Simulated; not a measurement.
# Calculated records

```
! title: Bi2C3N6 (R32): band gap by G0W0 on HSE06
! method: G0W0 on HSE06, plane waves, PAW; PAW set soft_1 (and 1 further level or step)
! program: unnamed code
! settings of one run: cutoff 420 eV, 4×4×4 k-mesh, PAW set soft 1, empty bands 1017, screening cutoff 170 eV, screening contour deformation, QP bands (v3, c3)
! cost: 2 runs, 6.8 min in all on 1 × NVIDIA H100 80GB HBM3 (shared by 6 runs) with 2 threads of AMD EPYC 7R13 (Zen 3), shared host (the runs of this entry)
! notes: In doubt: masses and optical values from hybrid runs of this build are listed as unsure (in some of the runs), which bears on the screening that GW takes from such a start. The cell and positions are those that the Materials Project relaxed with its own functionals (PBE, PBE+U or r2SCAN), kept fixed. Limits: no spin-orbit coupling.
! HSE06 gap over mesh and listed points: 2.103 eV, from k = Γ to k = (0.300, 0.300, 0.300)
! G0W0@HSE06 gap over 11 of 13 irreducible mesh points: 2.743 eV, from k = Γ to k = (0.250, 0.250, 0.250)
! GW settings: 4×4×4 mesh, 1017 empty bands, screening to 170 eV, PAW set soft_1 files
! known limits: finite bands, screening cutoff and k mesh; no spin-orbit coupling in G0W0
CELL_PARAMETERS angstrom
3.38425 1.95390 5.09404
-3.38425 1.95390 5.09404
0.00000 -3.90779 5.09404
ATOMIC_POSITIONS crystal
Bi 0.17492 0.17492 0.17492
Bi 0.82508 0.82508 0.82508
C 0.00000 0.72460 0.27540
C 0.72460 0.27540 0.00000
C 0.27540 0.00000 0.72460
N 0.38835 0.99202 0.84259
N 0.99202 0.84259 0.38835
N 0.84259 0.38835 0.99202
N 0.15741 0.00798 0.61165
N 0.61165 0.15741 0.00798
N 0.00798 0.61165 0.15741
```

[Paths, hosts, dates, memory and timing lines, banners, echoed tables and standing remarks are left out of the program output.]

[Logs are printed without paths, hosts, clocks, repeated set-up lines and the standing remarks that a program may print on its own settings, such as how far it seeks lower states.]

[Runs of the session that timed out or met a known fault of the program may be left out.]

[Cells called generated may have been cut or substituted from an entry of the Crystallography Open Database or the Materials Project.]

[Hosts, paths, dates, database ids (printed as entryN), source tags and the programs' standing remarks are cut or masked in the printed files.]
